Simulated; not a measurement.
# H_i (antibonding, by N) (−1) in a 54-atom cell of GaN (F-43m)

One charge state (−1) of a hydrogen interstitial in GaN (F-43m), run in a cell of 54 host atoms with 1 H put in.

Program: an electronic-structure code. Level of theory: plane-wave PAW DFT, r2SCAN; relaxation and single points of a defect supercell at fixed charge in a uniform background. Results are calculated unless marked as measured.

## Step 1: Set-up

The cell holds 55 atoms: 27 Ga, 27 N and 1 H. Cell: a = 9.828 Å, b = 9.828 Å, c = 9.828 Å, α = 60.0°, β = 60.0°, γ = 60.0°. It derives from GaN (space group F-43m). Nearest the centre at fractional (0.461, 0.461, 0.285): H55 at 0.00 Å, N28 at 1.06 Å, Ga27 at 1.93 Å, Ga33 at 1.93 Å, Ga45 at 1.93 Å, N26 at 2.49 Å, N32 at 2.49 Å, N44 at 2.49 Å. The cell carries charge −1.

Coordinates:

```xyz
55
Lattice="0.0000 6.9497 6.9497 6.9497 0.0000 6.9497 6.9497 6.9497 0.0000" Properties=species:S:1:pos:R:3 pbc="T T T"
Ga    0.0000    0.0000    0.0000
N     1.1583    1.1583    1.1583
Ga    2.3166    2.3166    0.0000
N     3.4749    3.4749    1.1583
Ga    4.6331    4.6331    0.0000
N     5.7914    5.7914    1.1583
Ga    2.3166    0.0000    2.3166
N     3.4749    1.1583    3.4749
Ga    4.6331    2.3166    2.3166
N     5.7914    3.4749    3.4749
Ga    6.9497    4.6331    2.3166
N     8.1080    5.7914    3.4749
Ga    4.6331    0.0000    4.6331
N     5.7914    1.1583    5.7914
Ga    6.9497    2.3166    4.6331
N     8.1080    3.4749    5.7914
Ga    9.2663    4.6331    4.6331
N    10.4246    5.7914    5.7914
Ga    0.0000    2.3166    2.3166
N     1.1583    3.4749    3.4749
Ga    2.3166    4.6331    2.3166
N     3.4749    5.7914    3.4749
Ga    4.6331    6.9497    2.3166
N     5.7914    8.1080    3.4749
Ga    2.3166    2.3166    4.6331
N     3.4749    3.4749    5.7914
Ga    4.6331    4.6331    4.6331
N     5.7914    5.7914    5.7914
Ga    6.9497    6.9497    4.6331
N     8.1080    8.1080    5.7914
Ga    4.6331    2.3166    6.9497
N     5.7914    3.4749    8.1080
Ga    6.9497    4.6331    6.9497
N     8.1080    5.7914    8.1080
Ga    9.2663    6.9497    6.9497
N    10.4246    8.1080    8.1080
Ga    0.0000    4.6331    4.6331
N     1.1583    5.7914    5.7914
Ga    2.3166    6.9497    4.6331
N     3.4749    8.1080    5.7914
Ga    4.6331    9.2663    4.6331
N     5.7914   10.4246    5.7914
Ga    2.3166    4.6331    6.9497
N     3.4749    5.7914    8.1080
Ga    4.6331    6.9497    6.9497
N     5.7914    8.1080    8.1080
Ga    6.9497    9.2663    6.9497
N     8.1080   10.4246    8.1080
Ga    4.6331    4.6331    9.2663
N     5.7914    5.7914   10.4246
Ga    6.9497    6.9497    9.2663
N     8.1080    8.1080   10.4246
Ga    9.2663    9.2663    9.2663
N    10.4246   10.4246   10.4246
H     5.1792    5.1792    6.4037
```

Screening for the image-charge correction: ε∞ = 6.00, ε0 = 10.56, computed on the host (DFPT, PBEsol, on the r2SCAN cell), and a cell off the functional's own equilibrium shifts the ionic part.

The relaxed host is scaled by +3.0 % along all axes; the dielectric constants are those of the unstrained host.

The cell's shortest repeat is 9.8 Å.

## Step 2: Geometry, r2SCAN

Each atom starts 0.05 Å or so off its site in a random direction: a symmetric start keeps its symmetry, and would miss off-centre moves and Jahn–Teller distortions. Forces are taken on a 2×2×2 shifted mesh. The cell holds 1 electron more than the neutral one, with a uniform background that keeps it neutral on the whole.

File qm1.relax/input.yaml:

```yaml
crystal:
  lattice:
    - [0.0, 2.31656985, 2.31656985]
    - [2.31656985, 0.0, 2.31656985]
    - [2.31656985, 2.31656985, 0.0]
  atoms:
    - { symbol: Ga, position: [0.0, 0.0, 0.0] }
    - { symbol: "N", position: [0.25, 0.25, 0.25] }
  supercell: [3, 3, 3]
  defects:
    - { interstitial: { symbol: H, position: [0.460716, 0.460716, 0.284518] } }
total_charge: -1
basis:
  ecutwfc: 500
  xc_grid: 2
hamiltonian:
  xc: r2scan
  pseudopotentials: { kind: paw, paw: { folder: soft_1 } }
kpoints:
  mp_grid: { grid: [2, 2, 2], shift: [0.5, 0.5, 0.5] }
scf:
  occupations: { method: fixed }
  max_iter: 100
output:
  forces: true
  charged_corrections: { epsilon: 6.0, static_epsilon: 10.56 }
relax:
  f_tol: 0.02
  max_steps: 80
  random_displacement: { amplitude: 0.05, seed: 8499 }
checkpoint:
  write: "../qm1.relax.run"
  compress: false
  write_wavefunctions: true
  write_every: 100000
```

Started as:

```bash
$ dft run input.yaml --threads 4 --pin off --max-ram 7536MiB --backend cpu --events-out ev --progress --plain --runs-dir out
```

Numbers of over 12 decimals in the logs are rounded to 6 here.

The program printed:

```text
[... repeated set-up lines and file paths are left out, and long positions are rounded to six places ...]
Engine: dft, aarch64-unknown-linux-gnu
Pseudopotentials: kind: paw
Pseudopotential: Ga, paw, valence charge 13, recommended cutoff 500 eV (meta_gga), soft_1/Ga.paw
Pseudopotential: N, paw, valence charge 5, recommended cutoff 500 eV (meta_gga), soft_1/N.paw
Pseudopotential: H, paw, valence charge 1, recommended cutoff 500 eV (meta_gga), soft_1/H.paw
Functional definition: r2SCAN
  parameter k0 = 0.174
  parameter k1 = 0.065
  parameter a1 = 4.9479
  exchange = r2scan_x(k0 = k0, k1 = k1, a1 = a1)
  correlation = r2scan_c
Crystal: 55 atoms, lattice volume = 671.321 Å³
Basis set: ecut = 500 eV, 16889 PW (Γ), exchange–correlation on 144×144×144 points (8 copies of the dense FFT grid, shifted against one another)
Bands: 299, of which v1, the nominal top of the filled ones, is band 244 counted from 1 (243 counted from 0)
Symmetry: 1 space group operations
k-points: 4 of 8 (time reversal used)
Non-local potential: Ga, projectors of the file, l = 0: 2, l = 1: 2, l = 2: 3, l = 3: 1
Non-local potential: N, projectors of the file, l = 0: 2, l = 1: 2, l = 2: 1
Non-local potential: H, projectors of the file, l = 0: 2, l = 1: 1
PAW form: soft (Blöchl's): semilocal exchange-correlation on the pseudo side does not see the compensation charge
PAW frozen core: Ga, regenerated for the run's functional (the file was generated under x = pbe(κ = 0.804, μ = 0.219515), c = pbe(β = 0.066725))
PAW frozen core: N, regenerated for the run's functional (the file was generated under x = pbe(κ = 0.804, μ = 0.219515), c = pbe(β = 0.066725))
PAW one-centre angular grid: Ga, 590 points (default); XC on 160 Gauss nodes
PAW one-centre angular grid: N, 302 points (default); XC on 160 Gauss nodes
PAW one-centre angular grid: H, 302 points (default); XC on 160 Gauss nodes
Initial density: superposition of atomic densities (chi_scale 0.1, normalization cell, long waves kept (reshape's long-wave potential 0.04 eV rms))
Initial wavefunctions: pseudopotential atomic-orbital guess
Functional: x = r2scan, c = r2scan; τ floored in thin density (d = 2e-4 eV/Å³)
SCF iter   1: F=—  HF=-112769.622332 eV  |F-HF|=—  |Δ(HF+E_count)|=         —  Δρ=9.94e-2  dr2=5.68e1  dr2_τ=6.23e0  ethr=3.10e-3  ⟨swp⟩=4.2  Hψ=3130  notcnv=0  defer=204
preconditioner: auto → Resta (q_TF=auto, 2.587 Å⁻¹)  ε∞=4.4  [insulator: Δε(μ)=0.555 eV  Ē_g=17.110 eV  n_scr=180 (ndim 8)  ℏωp=31.7 eV  f_vac=0.000  ε∞_Penn≈4.4]
SCF iter   2: F=—  HF=-112758.804398 eV  |F-HF|=—  |Δ(HF+E_count)|=    1.08e1  Δρ=4.64e-2  dr2=7.69e0  dr2_τ=9.45e-1  ethr=3.10e-3  ⟨swp⟩=3.0  Hψ=2306  notcnv=0  defer=212
SCF iter   3: F=—  HF=-112759.818988 eV  |F-HF|=—  |Δ(HF+E_count)|=    1.01e0  Δρ=1.66e-2  dr2=1.42e0  dr2_τ=1.06e-1  ethr=1.58e-3  ⟨swp⟩=2.0  Hψ=1333  notcnv=0  defer=211
SCF iter   4: F=—  HF=-112759.773348 eV  |F-HF|=—  |Δ(HF+E_count)|=   4.56e-2  Δρ=3.27e-3  dr2=6.63e-2  dr2_τ=5.96e-3  ethr=2.92e-4  ⟨swp⟩=2.2  Hψ=1323  notcnv=0  defer=212
SCF iter   5: F=—  HF=-112759.787770 eV  |F-HF|=—  |Δ(HF+E_count)|=   1.44e-2  Δρ=2.22e-3  dr2=1.99e-2  dr2_τ=1.22e-3  ethr=1.36e-5  ⟨swp⟩=3.0  Hψ=2316  notcnv=0  defer=212
SCF iter   6: F=—  HF=-112759.787117 eV  |F-HF|=—  |Δ(HF+E_count)|=   6.53e-4  Δρ=6.62e-4  dr2=3.01e-3  dr2_τ=8.06e-5  ethr=4.08e-6  ⟨swp⟩=2.0  Hψ=1980  notcnv=0  defer=212
SCF iter   7: F=—  HF=-112759.787181 eV  |F-HF|=—  |Δ(HF+E_count)|=   6.40e-5  Δρ=1.67e-4  dr2=2.05e-4  dr2_τ=2.13e-5  ethr=6.17e-7  ⟨swp⟩=3.0  Hψ=2184  notcnv=0  defer=212
SCF iter   8: F=—  HF=-112759.787142 eV  |F-HF|=—  |Δ(HF+E_count)|=   3.87e-5  Δρ=5.19e-5  dr2=1.21e-5  dr2_τ=4.70e-7  ethr=4.19e-8  ⟨swp⟩=2.8  Hψ=2053  notcnv=0  defer=212
SCF iter   9: F=-112759.787154 eV  HF=-112759.787154 eV  |F-HF|=1.66e-7  |Δ(HF+E_count)|=   1.21e-5  Δρ=1.09e-5  dr2=8.23e-7  dr2_τ=6.18e-8  ethr=2.05e-9  ⟨swp⟩=4.0  Hψ=3273  notcnv=0
SCF 1 converged in 9 iterations: F = -112759.787154 eV  dr2 = 8.23e-7
  greatest PAW one-centre occupation: 0.994 electrons in one spin orbital (limit 2), on the Ga atom at site 44 (counted from 0), in its partial waves of l = 2
relax step   1: F+E_penalty+E_count = -112759.78715379 eV  Δ(F+E_penalty+E_count) = +0.000e0 eV  max|allowed force component| = 2.603e0 eV/Å  Δτ_max = 0.0000 Å  (9 SCF iters, dr2 threshold 1.00e-5 eV, accepted)
[... the SCF cycles and remarks between the steps are left out from here to the last step ...]
relax step   2: F+E_penalty+E_count = -112761.23280116 eV  Δ(F+E_penalty+E_count) = -1.446e0 eV  max|allowed force component| = 1.181e0 eV/Å  Δτ_max = 0.1293 Å  (7 SCF iters, dr2 threshold 1.00e-4 eV, accepted)
relax step   3: F+E_penalty+E_count = -112761.61831316 eV  Δ(F+E_penalty+E_count) = -3.855e-1 eV  max|allowed force component| = 3.579e-1 eV/Å  Δτ_max = 0.0766 Å  (6 SCF iters, dr2 threshold 8.72e-5 eV, accepted)
relax step   4: F+E_penalty+E_count = -112761.67404706 eV  Δ(F+E_penalty+E_count) = -5.573e-2 eV  max|allowed force component| = 2.809e-1 eV/Å  Δτ_max = 0.0984 Å  (6 SCF iters, dr2 threshold 1.18e-5 eV, accepted)
relax step   5: F+E_penalty+E_count = -112761.71664945 eV  Δ(F+E_penalty+E_count) = -4.260e-2 eV  max|allowed force component| = 5.705e-1 eV/Å  Δτ_max = 0.1948 Å  (8 SCF iters, dr2 threshold 7.24e-6 eV, accepted)
relax step   6: F+E_penalty+E_count = -112761.75712066 eV  Δ(F+E_penalty+E_count) = -4.047e-2 eV  max|allowed force component| = 1.270e-1 eV/Å  Δτ_max = 0.0316 Å  (5 SCF iters, dr2 threshold 1.00e-4 eV, accepted)
relax step   7: F+E_penalty+E_count = -112761.77250976 eV  Δ(F+E_penalty+E_count) = -1.539e-2 eV  max|allowed force component| = 1.321e-1 eV/Å  Δτ_max = 0.0416 Å  (7 SCF iters, dr2 threshold 1.01e-6 eV, accepted)
relax step   8: F+E_penalty+E_count = -112761.79232620 eV  Δ(F+E_penalty+E_count) = -1.982e-2 eV  max|allowed force component| = 2.101e-1 eV/Å  Δτ_max = 0.0533 Å  (7 SCF iters, dr2 threshold 1.09e-6 eV, accepted)
relax step   9: F+E_penalty+E_count = -112761.83125285 eV  Δ(F+E_penalty+E_count) = -3.893e-2 eV  max|allowed force component| = 4.721e-1 eV/Å  Δτ_max = 0.1952 Å  (6 SCF iters, dr2 threshold 4.41e-5 eV, accepted)
relax step  10: F+E_penalty+E_count = -112761.85788389 eV  Δ(F+E_penalty+E_count) = -2.663e-2 eV  max|allowed force component| = 1.495e-1 eV/Å  Δτ_max = 0.0505 Å  (5 SCF iters, dr2 threshold 1.00e-4 eV, accepted)
relax step  11: F+E_penalty+E_count = -112761.86619751 eV  Δ(F+E_penalty+E_count) = -8.314e-3 eV  max|allowed force component| = 5.003e-2 eV/Å  Δτ_max = 0.0214 Å  (6 SCF iters, dr2 threshold 2.24e-6 eV, accepted)
relax step  12: F+E_penalty+E_count = -112761.83263009 eV  Δ(F+E_penalty+E_count) = +3.357e-2 eV  max|allowed force component| = 3.859e-1 eV/Å  Δτ_max = 0.0784 Å  (8 SCF iters, rejected (line search))
relax step  13: F+E_penalty+E_count = -112761.86631882 eV  Δ(F+E_penalty+E_count) = -1.213e-4 eV  max|allowed force component| = 3.760e-2 eV/Å  Δτ_max = 0.0088 Å  (9 SCF iters, accepted)
relax step  14: F+E_penalty+E_count = -112761.86664450 eV  Δ(F+E_penalty+E_count) = -3.257e-4 eV  max|allowed force component| = 2.423e-2 eV/Å  Δτ_max = 0.0052 Å  (6 SCF iters, accepted)
SCF iter   1: F=—  HF=-112761.866659 eV  |F-HF|=—  |Δ(HF+E_count)|=         —  Δρ=1.07e-4  dr2=3.01e-5  dr2_τ=6.51e-5  ethr=5.47e-8  ⟨swp⟩=4.0  Hψ=2700  notcnv=0  defer=212
SCF iter   2: F=—  HF=-112761.866698 eV  |F-HF|=—  |Δ(HF+E_count)|=   3.92e-5  Δρ=5.60e-5  dr2=6.87e-6  dr2_τ=3.03e-7  ethr=6.17e-9  ⟨swp⟩=2.2  Hψ=2281  notcnv=0  defer=198
SCF iter   3: F=—  HF=-112761.866699 eV  |F-HF|=—  |Δ(HF+E_count)|=   7.00e-7  Δρ=1.34e-5  dr2=1.07e-6  dr2_τ=1.79e-7  ethr=1.41e-9  ⟨swp⟩=2.0  Hψ=1974  notcnv=0  defer=198
SCF iter   4: F=—  HF=-112761.866699 eV  |F-HF|=—  |Δ(HF+E_count)|=   5.43e-8  Δρ=4.18e-6  dr2=1.09e-7  dr2_τ=1.46e-8  ethr=2.19e-10  ⟨swp⟩=2.2  Hψ=1975  notcnv=0  defer=198
SCF iter   5: F=-112761.866699 eV  HF=-112761.866699 eV  |F-HF|=6.00e-9  |Δ(HF+E_count)|=   2.32e-8  Δρ=1.68e-6  dr2=2.14e-8  dr2_τ=1.23e-9  ethr=2.05e-11  ⟨swp⟩=4.0  Hψ=3591  notcnv=0
SCF 15 converged in 5 iterations: F = -112761.866699 eV  dr2 = 2.14e-8
relax step  15: F+E_penalty+E_count = -112761.86669874 eV  Δ(F+E_penalty+E_count) = -5.424e-5 eV  max|allowed force component| = 4.766e-3 eV/Å  Δτ_max = 0.0014 Å  (5 SCF iters, accepted)
NSCF: frozen V_eff on 4 k-points
the band table was solved once a step of the walk had ended and its energy, with any forces and stress, was formed, with the checks that follow a solve (4628 applications of the Hamiltonian). They found nothing against the state; [...]
iter 1 solved again at ethr=4.38e-12 eV; its pass at ethr=3.10e-3 eV (dr2=2.14e-8 eV) is discarded
SCF iter   1: F=—  HF=-112761.866699 eV  |F-HF|=—  |Δ(HF+E_count)|=         —  Δρ=1.68e-6  dr2=2.14e-8  dr2_τ=1.23e-9  ethr=4.38e-12  ⟨swp⟩=2.0  Hψ=4295  notcnv=0
SCF iter   2: F=-112761.866699 eV  HF=-112761.866699 eV  |F-HF|=1.46e-11  |Δ(HF+E_count)|=  4.95e-10  Δρ=9.05e-7  dr2=7.21e-9  dr2_τ=2.31e-10  ethr=4.38e-12  ⟨swp⟩=3.0  Hψ=3164  notcnv=0
SCF 16 converged in 2 iterations: F = -112761.866699 eV  dr2 = 7.21e-9
NSCF: frozen V_eff on 4 k-points
the band table was solved once a step of the walk had ended and its energy, with any forces and stress, was formed, with the checks that follow a solve (3578 applications of the Hamiltonian). They found nothing against the state; [...]
SCF converged after 2 iterations
Free energy (F): -112761.866699 eV
Harris-Foulkes:  -112761.866699 eV  (|F-HF|=1.46e-11)
Internal energy: -112761.866699 eV  (E = F + TS)
E sigma→0 (E₀):  -112761.866699 eV
Fermi energy:    10.909456 eV
--- Per-component energies (eV) ---
  E_band       = -953.590860
  E_kinetic    = 6440.102606
  E_local      = -40027.064724  (includes V_loc(G=0)·N_el)
  E_nonlocal   = -1441.860659
  E_hartree    = 24906.711293
  E_xc         = -3118.535186
  E_vxc        = -3769.303544  (∫ρ·V_xc dr)
  E_paw        = -57798.746838  (= ΣΔE_a)
  E_vpaw       = -12176.179745  (= ΣTr[D̂ρ^β])
  E_aug_tail   = 0.000653  (compensation charges beyond the density's cutoff)
  E_vtau       = 207.291838  (kinetic-family band-sum trace: ∫τ·v_τ [+ j·A + Jᵃ·Aᵃ] dr)
  E_ewald      = -41704.042831
  E_core_change = -18.431014  (= ΣΔE_core)
  E_smearing   = -0.000000  (= −TS)
  E_closure    = -0.000000  (closes the sum)
  E_deformation_potential = -16.598182  (in the stress; not in F)
  Σ components = -112761.866699   (vs F -112761.866699, Δ=0.00e0)
--- Forces (eV/Å), atoms counted from 1 ---
  atom   1  Ga    -0.00046753    -0.00048254    -0.00005318
  atom   2  N      0.00016016     0.00015710     0.00033970
  [... 23 atoms left out ...]
  atom  26  N      0.00092582     0.00043727     0.00172937
  atom  27  Ga    -0.00056518    -0.00109092    -0.00068726
  atom  28  N     -0.00414996    -0.00468155     0.00428840
  [... 2 atoms left out ...]
  atom  31  Ga    -0.00030593     0.00048719    -0.00015010
  atom  32  N     -0.00126037     0.00129224    -0.00144013
  atom  33  Ga     0.00108764     0.00012622     0.00073221
  [... 9 atoms left out ...]
  atom  43  Ga     0.00030019    -0.00014148     0.00000300
  atom  44  N      0.00110108    -0.00147972    -0.00069021
  atom  45  Ga     0.00003657     0.00040221     0.00102917
  [... 9 atoms left out ...]
  atom  55  H      0.00397889     0.00471158    -0.00457838
  max |Σ_I F_I| component: 5.19e-3 eV/Å
--- Charged-cell corrections in eV (Makov–Payne, q = -1.000 e, ε = 10.560) ---
  F (periodic)     = -112761.866699  (uncorrected; the corrections below are reported, never added to it)
  E_corr1          = +0.224899  (monopole, q²α_M/2εL)
  F Makov-Payne    = -112761.641800  (F + E_corr1; no measured alignment; for a localised charge, not one spread in a band: unchecked)
  no potential alignment in this run, which stands beside a crystal: run the host's input off dft write-host-input, and read the two finished runs by dft place-levels (neither reads a slab, a wire or a sheet, whose cell leaves a vacuum)
--- Band table (eV) ---
  k-point 0: bands = ["-8.6374", "-7.7690", "-7.4556", "-7.3566", [... 291 left out ...] "17.2570", "17.8654", "17.8761", "17.9725"]
  k-point 1: bands = ["-8.6307", "-7.6485", "-7.5436", "-7.4448", [... 291 left out ...] "17.1104", "17.3090", "17.5606", "17.5865"]
  [... further k-points left out ...]
--- Relaxed structure (15 steps of the walk, 14 accepted, 0 SCFs on fresh bases) ---
  F+E_penalty+E_count = -112761.86669874 eV   max|allowed force component| = 4.766e-3 eV/Å
  atoms:
    - { symbol: Ga, position: [-0.000259, -0.000874, 0.003058] }
    - { symbol: N, position: [0.082071, 0.081457, 0.088104] }
    [... 23 atoms left out ...]
    - { symbol: N, position: [0.415643, 0.415018, 0.081055] }
    - { symbol: Ga, position: [0.329442, 0.328814, 0.332915] }
    - { symbol: N, position: [0.447101, 0.446486, 0.325364] }
    [... 2 atoms left out ...]
    - { symbol: Ga, position: [0.332459, 0.667507, -0.001043] }
    - { symbol: N, position: [0.415456, 0.754787, 0.081250] }
    - { symbol: Ga, position: [0.329603, 0.674476, 0.333098] }
    [... 9 atoms left out ...]
    - { symbol: Ga, position: [0.668126, 0.331844, -0.001043] }
    - { symbol: N, position: [0.755408, 0.414830, 0.081254] }
    - { symbol: Ga, position: [0.675083, 0.328979, 0.333116] }
    [... 9 atoms left out ...]
    - { symbol: H, position: [0.489260, 0.488675, 0.198550] }
```

Run time: 15 min. Hardware: 4 threads of Arm Neoverse V1, shared host; peak memory 5.6 GiB.

Step by step:

| step | energy less that of the first step (eV) | largest force component (eV/Å) |
| --- | --- | --- |
| 1 | 0.0000 | 2.6026 |
| 2 | -1.4456 | 1.1813 |
| 3 | -1.8312 | 0.3579 |
| 4 | -1.8869 | 0.2809 |
| 5 | -1.9295 | 0.5705 |
| 6 | -1.9700 | 0.1270 |
| 7 | -1.9854 | 0.1321 |
| 8 | -2.0052 | 0.2101 |
| 9 | -2.0441 | 0.4721 |
| 10 | -2.0707 | 0.1495 |
| 11 | -2.0790 | 0.0500 |
| 12 | -2.0455 | 0.3859 |
| 13 | -2.0792 | 0.0376 |
| 14 | -2.0795 | 0.0242 |
| 15 | -2.0795 | 0.0048 |

Relaxation step 12 was tried and not accepted.

The atoms that moved most (Å, from the sites as typed, ahead of the random displacement, the mean shift of all atoms taken out):

| atom | dx | dy | dz | length |
| --- | --- | --- | --- | --- |
| N28 | -0.423 | -0.423 | 0.417 | 0.729 |
| H55 | -0.398 | -0.399 | 0.391 | 0.686 |
| N30 | 0.065 | 0.065 | -0.009 | 0.092 |
| N24 | 0.010 | 0.064 | -0.064 | 0.091 |
| N12 | 0.064 | 0.010 | -0.063 | 0.090 |
| Ga27 | -0.030 | -0.030 | -0.060 | 0.073 |
| Ga33 | 0.057 | -0.027 | 0.027 | 0.069 |
| Ga45 | -0.027 | 0.057 | 0.027 | 0.069 |

The largest force component ends at 0.0048 eV/Å, within the tolerance of 0.02 eV/Å. The energy fell by 2.08 eV, counted from the randomly displaced start.

Neighbours of H55 at the end:

| atom | distance (Å) |
| --- | --- |
| N28 | 1.018 |
| N26 | 2.139 |
| N32 | 2.149 |
| N44 | 2.150 |
| Ga27 | 2.236 |
| Ga33 | 2.241 |
| Ga45 | 2.241 |
| Ga31 | 2.486 |
| Ga43 | 2.486 |
| Ga49 | 2.493 |

(Part 1 of 2 ends here.)

[Logs are printed without paths, hosts, clocks, repeated set-up lines and the standing remarks that a program may print on its own settings, such as how far it seeks lower states.]

[Hosts, paths, dates, database ids (printed as entryN), source tags and the programs' standing remarks are cut or masked in the printed files.]

[A defect's name tells the site on which it was built; relaxed atoms can leave that site.]

[For some hosts the program warned that the k-mesh of the response run may be too coarse for force constants and the static dielectric constant; such warnings are not shown here.]
